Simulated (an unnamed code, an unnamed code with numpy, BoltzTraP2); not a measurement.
# ZnCdS2: electron mobility, acoustic against temperature, fitted and tested on a withheld row

System: ZnCdS2, 1 Zn, 1 Cd and 2 S in the cell, space group P3m1. Cell as run: a = 3.886, b = 3.886, c = 6.457 Å, angles 90.0, 90.0, 120.0°, 4 atoms. From the study “ZnCdS2: polar coupling, polarons and model mobilities”.

Method: DFT LDA, scalar-relativistic, plane waves, PAW (unnamed code). Settings shared by all rows: cutoff 420 eV. The relaxation-time mobilities include in-scattering, computed again from the inputs after a first pass without it. The continuum model cannot tell whether a carrier traps itself on a few atoms, as holes do in many halides and oxides. Two models stand side by side: the polaron model dresses the carrier and counts polar modes alone, while the relaxation-time model keeps the bare mass and adds acoustic and impurity scattering, so their mobilities need not agree. Hellwarth's formula also reads low where kT is well under the phonon energy, by about 3kT/2ħω. These are closed-form models on parabolic, isotropic bands, good for trends.

Models at n = N_ionised = 1e16 cm^-3; no intervalley or optical deformation scattering.

Results; the value marked ? is withheld:

```tsv
temperature (K)	electron mobility, acoustic (cm²/Vs)
100	176000
150	96300
200	62600
300	34100
400	22200
500	?
700	9580
```

What electron mobility, acoustic should the row at temperature = 500 K hold? Fit a suitable law to the other rows.

**Law.** Phonon-limited mobilities often follow a power of the temperature over a limited range, a straight line of ln μ against ln T. Only rows from 200 K up are used. In symbols, ln μ = c0 + c1 ln T, with electron mobility, acoustic in cm²/Vs.

**Fit.** Least squares on 4 rows: the means are 5.88617 for ln T and 10.1642 for ln μ; the sums about the means are Sxx = 0.832076 and Sxy = -1.24655. So c1 = Sxy/Sxx = -1.4981 and c0 = 10.1642 − c1 × 5.88617 = 18.982.

```tsv
temperature (K)	ln T	ln μ	computed	fit	computed − fit
200	5.2983	11.0445	62600	62606.0	-6.0
300	5.7038	10.4371	34100	34102.9	-2.9
400	5.9915	10.0078	22200	22162.0	38.0
700	6.5511	9.1674	9580	9583.5	-3.5
```

The exponent is c1 = -1.5, so μ goes as T^-1.5 over this range. This recovers the T^(−3/2) law that the deformation-potential formula has built in.

**Prediction.** At temperature = 500 K, ln T = 6.2146, the fit gives ln μ = 9.6719, so the law predicts 15865.6 cm²/Vs. The computed value is 15900 cm²/Vs, 34.4 above the prediction (0.2 % of it). The row lies between fitted rows, so this is an interpolation.

Measured cost of this study's runs, whether or not they are used above (LDA, ZnCdS2, 4 atoms), all on 2 threads of Intel Xeon 6975P-C (Granite Rapids), shared host:

| program | run | k-mesh | cutoff | dense mesh | runs | wall time |
| --- | --- | --- | --- | --- | --- | --- |
| unnamed code | SCF | 6×6×4 | 420 eV | – | 3 | 2.5 to 4.5 s each |
| unnamed code | cell relaxation | 9×9×4 | 420 eV | – | 3 | 9.1 to 22 s each |
| unnamed code | SCF | 9×9×4 | 420 eV | – | 1 | 13 s |
| unnamed code | SCF, dense-mesh levels and bands, from a saved state | 9×9×4 | 420 eV | 18×18×10 | 1 | 27 s |
| unnamed code | SCF and states at listed k-points, from a saved state | 9×9×4 | 420 eV | – | 1 | 11 s |
| BoltzTraP2 | BoltzTraP2 interpolation and integration | – | – | 18×18×10 | 1 | 6.3 s |
| unnamed code | relaxation of atoms and states at listed k-points | 6×6×4 | 420 eV | – | 6 | 5.3 to 20 s each |
| unnamed code | DFPT phonons | 9×9×4 | 420 eV | – | 1 | 2.5 min |

[Launcher and loader lines and one remark on files are left out of these logs.]

[Logs are printed without paths, hosts, clocks, repeated set-up lines and the standing remarks that a program may print on its own settings, such as how far it seeks lower states.]

[Hosts, paths, dates, database ids (printed as entryN), source tags and the programs' standing remarks are cut or masked in the printed files.]
